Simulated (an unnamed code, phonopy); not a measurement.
## TiO2 (Anatase): gap against volume, fitted and tested on a withheld row

System: TiO2 (Anatase), 2 Ti and 4 O in the cell, space group I4_1/amd. From the study “Grüneisen parameters and expansion of TiO2 (Anatase, I4_1/amd)”.

Method: DFT LDA, scalar-relativistic, plane waves, PAW; PAW set soft_1 (unnamed code). Settings shared by all rows: cutoff 420 eV.

Computed values, one withheld:

```tsv
volume (Å³/atom)	gap (eV)
10.694	?
10.859	2.067
11.024	2.094
11.19	2.114
11.355	2.128
11.575	2.139
```

Q: Fit the rows given and predict the gap at volume = 10.694 Å³/atom.

**Law.** While the same band edges bound the gap, it moves smoothly with the deformation; a parabola in u = ln(V/11.19) holds the slope and its change. In symbols, E_g = c0 + c1 u + c2 u², with gap in eV.

**Fit.** Least squares on 5 rows gives c0 = 2.11398, c1 = 1.171 and c2 = -12.8857.

```tsv
volume (Å³/atom)	u	computed	fit	computed − fit
10.859	-0.030026	2.067	2.0672	-0.0002
11.024	-0.014946	2.094	2.0936	0.0004
11.19	0	2.114	2.1140	0.0000
11.355	0.014638	2.128	2.1284	-0.0004
11.575	0.033827	2.139	2.1388	0.0002
```

The slope at u = 0 is 1.17 eV per unit of ln V, the volume deformation potential of the gap.

**Prediction.** At volume = 10.694 Å³/atom, u = -0.045338, so the law predicts 2.0344 eV. The computed value is 2.034 eV, within one unit of its last digit of the prediction. The row lies beyond the fitted rows, so this is an extrapolation. The miss is of the size of the rounding of the printed values.

Measured cost of this study's runs, whether or not they are used above (unnamed code, LDA, TiO2, 6 atoms, cutoff 420 eV), all on 1 × NVIDIA GB200 with 18 threads of Arm Neoverse V2, shared host:

| run | k-mesh | q-mesh | runs | wall time |
| --- | --- | --- | --- | --- |
| SCF | 6×6×6 | – | 1 | 2.2 s |
| cell relaxation | 10×10×10 | – | 1 | 7.9 s |
| cell relaxation | 12×12×12 | – | 6 | 3.4 to 9.5 s each |
| DFPT phonons | 12×12×12 | 4×4×4 | 6 | 46 to 48 s each |

[Logs are printed without paths, hosts, clocks, repeated set-up lines and the standing remarks that a program may print on its own settings, such as how far it seeks lower states.]

[Hosts, paths, dates, database ids (printed as entryN), source tags and the programs' standing remarks are cut or masked in the printed files.]

[A step with changed settings may run another functional than the one named; its input shows which.]
